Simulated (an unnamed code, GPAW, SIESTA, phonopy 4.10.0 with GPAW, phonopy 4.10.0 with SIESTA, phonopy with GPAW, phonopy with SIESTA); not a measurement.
# FeSi2 (Linzhiite): zone-centre modes from displaced atoms

Is this structure of FeSi2 (Linzhiite) stable at the zone centre, and do the programs agree?

Main program and level: GPAW 26.7.0; DFT LDA, scalar-relativistic, plane waves, GPAW PAW setups (first level).

Most raw output is cut from this account.

### 1. The structure

The structure is tetragonal, space group P4/mmm (No. 123). Conventional cell: a = 2.684 Å, b = 2.684 Å, c = 5.128 Å, α = 90.00°, β = 90.00°, γ = 90.00°. Nearest to Fe lie 8 Si at 2.35 Å. Si has 4 Fe at 2.35 Å and 1 Si at 2.36 Å nearest. Farther neighbours are not listed.

### 2. A first look

A cheap run with smearing and empty bands tells whether the crystal has a gap, which sets the smearing width and the k meshes later on.

This step: DFT LDA, scalar-relativistic, plane waves, PAW (unnamed code).

The input, input.yaml:

```yaml
crystal:
  lattice:
    - [2.684, 0.0, 0.0]
    - [0.0, 2.684, 0.0]
    - [0.0, 0.0, 5.128]
  atoms:
    - { symbol: Fe, position: [0.0, 0.0, 0.0] }
    - { symbol: Si, position: [0.5, 0.5, 0.27] }
    - { symbol: Si, position: [0.5, 0.5, 0.73] }
kpoints:
  mp_grid: { grid: [6, 6, 4] }
hamiltonian:
  xc: lda
scf:
  occupations: { method: gaussian, width: 0.1 }
output:
  forces: true
  stress: true
  eigenvalues: true
```

On the command line:

```
$ dft run input.yaml --threads 4 --pin off --max-ram 9216MiB --backend cpu --events-out ev --progress --plain --runs-dir out
```

Run time: 7.9 s. Hardware: 4 threads of AMD EPYC 7R43, shared host; peak memory 0.34 GiB; 3.5 s of CPU time.

Worked out from the results:

- pressure: -5.858 GPa
- volume per atom: 12.31 Å³
- gap on the k-mesh: 0 eV

No gap opens on this mesh, so smearing is kept; the start stands at -5.9 GPa.

### 3. The level's own cell, GPAW LDA

A level has its own equilibrium cell, which is sought here; levels that aren't relaxed below take the first one's cell. Plane waves don't move with the atoms and converge with the cutoff; the PAW setups add fixed atomic parts.

This step: DFT LDA, scalar-relativistic, plane waves, GPAW PAW setups (GPAW 26.7.0).

The input, relax.py:

```python
import os
import numpy as np
from ase.io import read, write
from gpaw import GPAW, PW, FermiDirac
from ase.constraints import FixSymmetry
from ase.optimize import BFGS
from ase.filters import FrechetCellFilter

def calculator(label):
    return GPAW(mode=PW(650), xc='LDA', kpts={'size': (16, 16, 8), 'gamma': True}, occupations=FermiDirac(0.1),
                convergence={'forces': 1e-4, 'density': 1e-7}, maxiter=200, txt=label + '.txt')

atoms = read('POSCAR')
atoms.set_constraint(FixSymmetry(atoms, symprec=1e-3))
atoms.calc = calculator('relax')
opt = BFGS(FrechetCellFilter(atoms), trajectory='relax.traj')
if not opt.run(fmax=0.002, steps=80):
    raise RuntimeError('relaxation not converged')
print('cell', atoms.cell.cellpar().round(4), 'volume per atom', round(atoms.get_volume() / len(atoms), 4))
```

The input, POSCAR:

```
Fe Si
 1.0000000000000000
     2.6840000000000002    0.0000000000000000    0.0000000000000000
     0.0000000000000000    2.6840000000000002    0.0000000000000000
     0.0000000000000000    0.0000000000000000    5.1280000000000001
 Fe  Si 
   1   2
Direct
  0.0000000000000000  0.0000000000000000  0.0000000000000000
  0.5000000000000000  0.5000000000000000  0.2700000000000000
  0.5000000000000000  0.5000000000000000  0.7300000000000000
```

On the command line:

```
$ mpirun -n 4 gpaw python relax.py
```

Step by step:

```tsv
step	energy less that of the first step (eV)	largest force (eV/Å)	volume (Å³)
1	0.0000	0.1451	36.94
2	-0.0055	0.1066	36.75
3	-0.0137	0.0419	36.04
4	-0.0138	0.0166	36.07
5	-0.0138	0.0017	36.06
6	-0.0138	0.0044	36.06
7	-0.0138	0.0053	36.05
8	-0.0138	0.0037	36.05
9	-0.0138	0.0012	36.05
```

```tsv
conventional cell, symmetrised	before	after	change
a (Å)	2.684	2.665	-0.7 %
b (Å)	2.684	2.665	-0.7 %
c (Å)	5.128	5.076	-1.0 %
volume (Å³/atom)	12.31	12.02	-2.4 %
```

Final coordinates:

```xyz
3
Lattice="2.6650 0.0000 0.0000 0.0000 2.6650 0.0000 0.0000 0.0000 5.0755" Properties=species:S:1:pos:R:3 pbc="T T T"
Fe    0.0000    0.0000    0.0000
Si    1.3325    1.3325    1.3785
Si    1.3325    1.3325    3.6970
```

Numbers from this step:

```
volume per atom : 12.02 Å³
```

The cutoff is raised for this step, since the stress converges more slowly than the forces and a low one would shrink the cell.

### 4. Forces on displaced atoms, GPAW LDA (own cell)

At the zone centre all cells move alike, so single atoms of the unit cell are moved, by 0.02 Å along the few directions that symmetry leaves unlike.

The input, forces.py:

```python
import os
import numpy as np
from ase.io import read, write
from gpaw import GPAW, PW, FermiDirac
from glob import glob
from ase.parallel import parprint, world

def calculator(label):
    return GPAW(mode=PW(600), xc='LDA', kpts={'size': (16, 16, 8), 'gamma': True}, occupations=FermiDirac(0.1),
                convergence={'forces': 1e-4, 'density': 1e-7}, maxiter=200, txt=label + '.txt')

forces = []
for name in sorted(glob('POSCAR-*')):
    atoms = read(name, format='vasp')
    atoms.calc = calculator(name.replace('POSCAR', 'disp'))
    forces.append(atoms.get_forces())
    parprint(name, 'energy', round(atoms.get_potential_energy(), 6), 'eV  largest force', round(float(abs(forces[-1]).max()), 5), 'eV/A', flush=True)
if world.rank == 0:
    np.save('forces.npy', np.array(forces))
```

The input, POSCAR:

```
Fe Si
 1.0000000000000000
     2.6650073999999999    0.0000000000000000    0.0000000000000000
     0.0000000000000000    2.6650073999999999    0.0000000000000000
     0.0000000000000000    0.0000000000000000    5.0755205999999990
 Fe  Si 
   1   2
Direct
  0.0000000000000000  0.0000000000000000  0.0000000000000000
  0.5000000000000000  0.5000000000000000  0.2715947000000000
  0.5000000000000000  0.5000000000000000  0.7284053000000000
```

The input, displace.py:

```python
import phonopy
from phonopy.interface.calculator import read_crystal_structure, write_supercells_with_displacements

cell, info = read_crystal_structure('POSCAR', interface_mode='vasp')
ph = phonopy.Phonopy(cell, supercell_matrix=[1, 1, 1], primitive_matrix='P')
ph.generate_displacements(distance=0.02)
write_supercells_with_displacements('vasp', ph.supercell, ph.supercells_with_displacements)
ph.save('phonopy_disp.yaml')
print(len(ph.supercells_with_displacements), 'displaced supercells of', len(ph.supercell), 'atoms')
```

On the command line:

```
$ python displace.py
$ mpirun -n 4 gpaw python forces.py
```

Worked out from the results:

```yaml
net_force_left_over_by_displaced_cell: 1.00e-5, 1.00e-5, 1.00e-5 eV/Å
```

The largest force components lie between 0.25 and 0.36 eV/Å.

### 5. Force constants by phonopy, GPAW LDA (own cell)

Forces over shifts give the constants, symmetry fills in the rest, and the drift of the forces is removed so that the acoustic modes vanish at Γ.

The input, phonons.py:

```python
import numpy as np
import phonopy

ph = phonopy.load('phonopy_disp.yaml', produce_fc=False, is_nac=False)
f = np.load('forces.npy')
ph.forces = f - f.mean(axis=1, keepdims=True)
ph.produce_force_constants()
ph.symmetrize_force_constants()
ph.run_qpoints([[0, 0, 0]])
print('THz', np.round(ph.qpoints.frequencies[0], 3))
ph.set_irreps([0, 0, 0], degeneracy_tolerance=0.05)
ph.show_irreps()
```

On the command line:

```
$ python phonons.py
```

Worked out from the results:

- highest optical zone-centre mode (no LO-TO term): 565.7 cm⁻¹
- lowest optical zone-centre mode: 233.4 cm⁻¹

No LO-TO term; unit eigenvectors of the mass-weighted matrix. Modes at Γ, with each element's share of the kinetic energy:

```tsv
mode	frequency (cm⁻¹)	Fe %	Si %
1	0.0	50	50
2	0.0	50	50
3	0.0	50	50
4	233.4	0	100
5	233.4	0	100
6	296.7	50	50
7	296.7	50	50
8	369.9	50	50
9	565.7	0	100
```

Displacements in mode 4 (233.4 cm⁻¹), the largest set to 1:
```
Fe1  0.00  0.00  0.00
Si2  1.00  0.00  0.00
Si3 -1.00  0.00  0.00
```

Displacements in mode 8 (369.9 cm⁻¹), the largest set to 1:
```
Fe1  0.00  0.00  1.00
Si2  0.00  0.00 -0.99
Si3  0.00  0.00 -0.99
```

The lowest optical mode at Γ lies at 233 cm⁻¹.

### 6. Relaxing the cell, SIESTA LDA DZP

A level has its own equilibrium cell, which is sought here; levels that aren't relaxed below take the first one's cell. Strictly confined atomic orbitals (DZP) keep the basis small; forces then carry an error of the basis and a ripple from the real-space grid.

This step: DFT LDA, numerical atomic orbitals (DZP), PseudoDojo norm-conserving pseudopotentials converted to PSML (SIESTA 5.4.2).

The input, relax.py:

```python
import os
import numpy as np
from ase.io import read, write
from ase.units import Rydberg
from ase.calculators.siesta import Siesta
from ase.calculators.siesta.parameters import Species
from ase.constraints import FixSymmetry
from ase.optimize import BFGS
from ase.filters import FrechetCellFilter

def calculator(label):
    return Siesta(label='siesta', directory=label, command='mpirun -n 4 siesta < PREFIX.fdf > PREFIX.out', xc='PW92', basis_set='DZP',
                  energy_shift=0.005 * Rydberg, mesh_cutoff=800 * Rydberg, spin='non-polarized', pseudo_path=os.path.abspath('pseudo'), symlink_pseudos=True,
                  species=[Species(symbol=e, basis_set='DZP', pseudopotential=e + '.psml') for e in ['Fe', 'Si']],
                  fdf_arguments={'kgrid.MonkhorstPack': ['16 0 0 0.0', '0 16 0 0.0', '0 0 8 0.0'], 'SCF.DM.Tolerance': 1e-6, 'MaxSCFIterations': 200, 'SCF.MustConverge': True,
                                 'ElectronicTemperature': '0.1 eV', 'SCF.Mixer.Weight': 0.2, 'SCF.Mixer.History': 8, 'Diag.ParallelOverK': True,
                                 'Grid.CellSampling': ['0.5 0.5 0.0', '0.5 0.0 0.5', '0.0 0.5 0.5']})

atoms = read('POSCAR')
atoms.set_constraint(FixSymmetry(atoms, symprec=1e-3))
atoms.calc = calculator('relax')
opt = BFGS(FrechetCellFilter(atoms), trajectory='relax.traj')
if not opt.run(fmax=0.002, steps=80):
    raise RuntimeError('relaxation not converged')
print('cell', atoms.cell.cellpar().round(4), 'volume per atom', round(atoms.get_volume() / len(atoms), 4))
```

POSCAR is that of step 4.

On the command line:

```
$ python relax.py
```

Step by step:

```tsv
step	energy less that of the first step (eV)	largest force (eV/Å)	volume (Å³)
1	0.0000	0.0509	36.05
2	-0.0005	0.0177	35.99
3	-0.0010	0.0409	35.85
4	-0.0011	0.0305	35.83
5	-0.0012	0.0002	35.80
6	-0.0012	0.0043	35.80
7	-0.0012	0.0070	35.81
8	-0.0012	0.0031	35.81
9	-0.0012	0.0003	35.81
```

```tsv
conventional cell, symmetrised	before	after	change
a (Å)	2.665	2.657	-0.3 %
b (Å)	2.665	2.657	-0.3 %
c (Å)	5.076	5.073	-0.1 %
volume (Å³/atom)	12.02	11.94	-0.7 %
```

The relaxed structure:

```xyz
3
Lattice="2.6568 0.0000 0.0000 0.0000 2.6568 0.0000 0.0000 0.0000 5.0730" Properties=species:S:1:pos:R:3 pbc="T T T"
Fe    0.0000    0.0000    0.0000
Si    1.3284    1.3284    1.3777
Si    1.3284    1.3284    3.6952
```

Numbers from this step:

```yaml
volume_per_atom: 11.94 Å³
```

Its volume is 0.7 % below that of the first level.

### 7. Displaced cells, SIESTA LDA DZP (own cell)

The input, forces.py:

```python
import os
import numpy as np
from ase.io import read, write
from ase.units import Rydberg
from ase.calculators.siesta import Siesta
from ase.calculators.siesta.parameters import Species
from glob import glob

def calculator(label):
    return Siesta(label='siesta', directory=label, command='mpirun -n 4 siesta < PREFIX.fdf > PREFIX.out', xc='PW92', basis_set='DZP',
                  energy_shift=0.005 * Rydberg, mesh_cutoff=800 * Rydberg, spin='non-polarized', pseudo_path=os.path.abspath('pseudo'), symlink_pseudos=True,
                  species=[Species(symbol=e, basis_set='DZP', pseudopotential=e + '.psml') for e in ['Fe', 'Si']],
                  fdf_arguments={'kgrid.MonkhorstPack': ['16 0 0 0.0', '0 16 0 0.0', '0 0 8 0.0'], 'SCF.DM.Tolerance': 1e-6, 'MaxSCFIterations': 200, 'SCF.MustConverge': True,
                                 'ElectronicTemperature': '0.1 eV', 'SCF.Mixer.Weight': 0.2, 'SCF.Mixer.History': 8, 'Diag.ParallelOverK': True,
                                 'Grid.CellSampling': ['0.5 0.5 0.0', '0.5 0.0 0.5', '0.0 0.5 0.5']})

forces = []
for name in sorted(glob('POSCAR-*')):
    atoms = read(name, format='vasp')
    atoms.calc = calculator(name.replace('POSCAR', 'disp'))
    forces.append(atoms.get_forces())
    print(name, 'energy', round(atoms.get_potential_energy(), 6), 'eV  largest force', round(float(abs(forces[-1]).max()), 5), 'eV/A', flush=True)
np.save('forces.npy', np.array(forces))
```

The input, POSCAR:

```
Fe Si
 1.0000000000000000
     2.6567992000000000    0.0000000000000000    0.0000000000000000
     0.0000000000000000    2.6567992000000000    0.0000000000000000
     0.0000000000000000    0.0000000000000000    5.0729517999999993
 Fe  Si 
   1   2
Direct
  0.0000000000000000  0.0000000000000000  0.0000000000000000
  0.5000000000000000  0.5000000000000000  0.2715829000000000
  0.5000000000000000  0.5000000000000000  0.7284170999999999
```

displace.py is that of step 4.

On the command line:

```
$ python displace.py
$ python forces.py
```

Numbers from this step:

* net force left over, by displaced cell: 3.40e-4, 7.50e-4, 6.00e-4 eV/Å

The largest force components lie between 0.26 and 0.37 eV/Å.

### 8. Force constants by phonopy, SIESTA LDA DZP (own cell)

phonons.py is that of step 5.

On the command line:

```
$ python phonons.py
```

Numbers from this step:

| Quantity | Value |
| --- | --- |
| highest optical zone-centre mode (no LO-TO term) | 575.8 cm⁻¹ |
| lowest optical zone-centre mode | 237.5 cm⁻¹ |

No LO-TO term; unit eigenvectors of the mass-weighted matrix. Modes at Γ, with each element's share of the kinetic energy:

```tsv
mode	frequency (cm⁻¹)	Fe %	Si %
1	0.0	50	50
2	0.0	50	50
3	0.0	50	50
4	237.5	0	100
5	237.5	0	100
6	310.1	50	50
7	310.1	50	50
8	380.5	50	50
9	575.8	0	100
```

The highest optical mode goes from 566 cm⁻¹ in the first level to 576 cm⁻¹, in a cell 0.7 % smaller, which alone would push it that way.

### 9. The two compared: GPAW LDA 600 (own cell) and SIESTA LDA DZP (own cell)

Modes are matched by rank at each shared wavevector, so modes of unlike symmetry can be paired where their order differs.

Numbers from this step:

```
root-mean-square difference : 10.07 cm⁻¹
largest difference          : 13.44 cm⁻¹
```

Mode numbers are those of the first run; the acoustic modes at Γ are left out. Frequencies side by side, by row:

```tsv
q (reciprocal lattice)	mode	GPAW LDA 600 (own cell) (cm⁻¹)	SIESTA LDA DZP (own cell) (cm⁻¹)
0 0 0	4	233.4	237.5
0 0 0	5	233.4	237.5
0 0 0	6	296.7	310.1
0 0 0	7	296.7	310.1
0 0 0	8	369.9	380.6
0 0 0	9	565.7	575.8
```

The largest difference on the solved modes is 13.4 cm⁻¹, 2.4 % of the first level's highest frequency, between 297 and 310 cm⁻¹ as paired by rank.

### 10. All levels side by side

Results are set side by side.

Optical modes at the zone centre, no LO-TO term. Levels:

```tsv
level	volume (Å³/atom)	highest (cm⁻¹)	median (cm⁻¹)	lowest optical (cm⁻¹)	imaginary modes
GPAW LDA 600 (own cell)	12.02	565.7	296.7	233.4	0
SIESTA LDA DZP (own cell)	11.94	575.8	310.1	237.5	0
```

The highest mode spans 565.7 to 575.8 cm⁻¹ over the rows.

### 11. Outcome

| Item | Value |
| --- | --- |
| space group after relaxation | P4/mmm |
| highest and lowest optical mode, GPAW LDA 600 (own cell) | 566 and 233 cm⁻¹ |
| highest and lowest optical mode, SIESTA LDA DZP (own cell) | 576 and 238 cm⁻¹ |
| highest optical zone-centre mode (no LO-TO term) (first level) | 565.7 cm⁻¹ |

In words: With GPAW LDA the optical modes of FeSi2 (Linzhiite) at the zone centre run from 233 to 566 cm⁻¹, so it is stable at Γ. Each in its own relaxed cell, SIESTA LDA DZP misses GPAW LDA 600 by 1.8 % of its highest frequency (root mean square). Where modes are paired by rank, a crossing of modes can hide larger changes than these shares show. No row of the table has an imaginary mode at the zone centre; other wavevectors were not solved. These are harmonic frequencies at zero temperature: anharmonic shifts and linewidths and thermal expansion are left out. In a metal the frequencies hang on the k mesh and the smearing, most of all near Kohn anomalies. The runs are without spin polarisation, although the cell has an odd electron count or an open d or f shell, so a magnetic state was not tested. The electrons are smeared by 0.1 eV in the forces, which acts like an electron temperature; in a metal or semimetal, modes can move by several per cent with it and with the k mesh.

[Host names and launcher messages were left out of these logs when they were recorded.]

[Logs are printed without paths, hosts, clocks, repeated set-up lines and the standing remarks that a program may print on its own settings, such as how far it seeks lower states.]

[Hosts, paths, dates, database ids (printed as entryN), source tags and the programs' standing remarks are cut or masked in the printed files.]
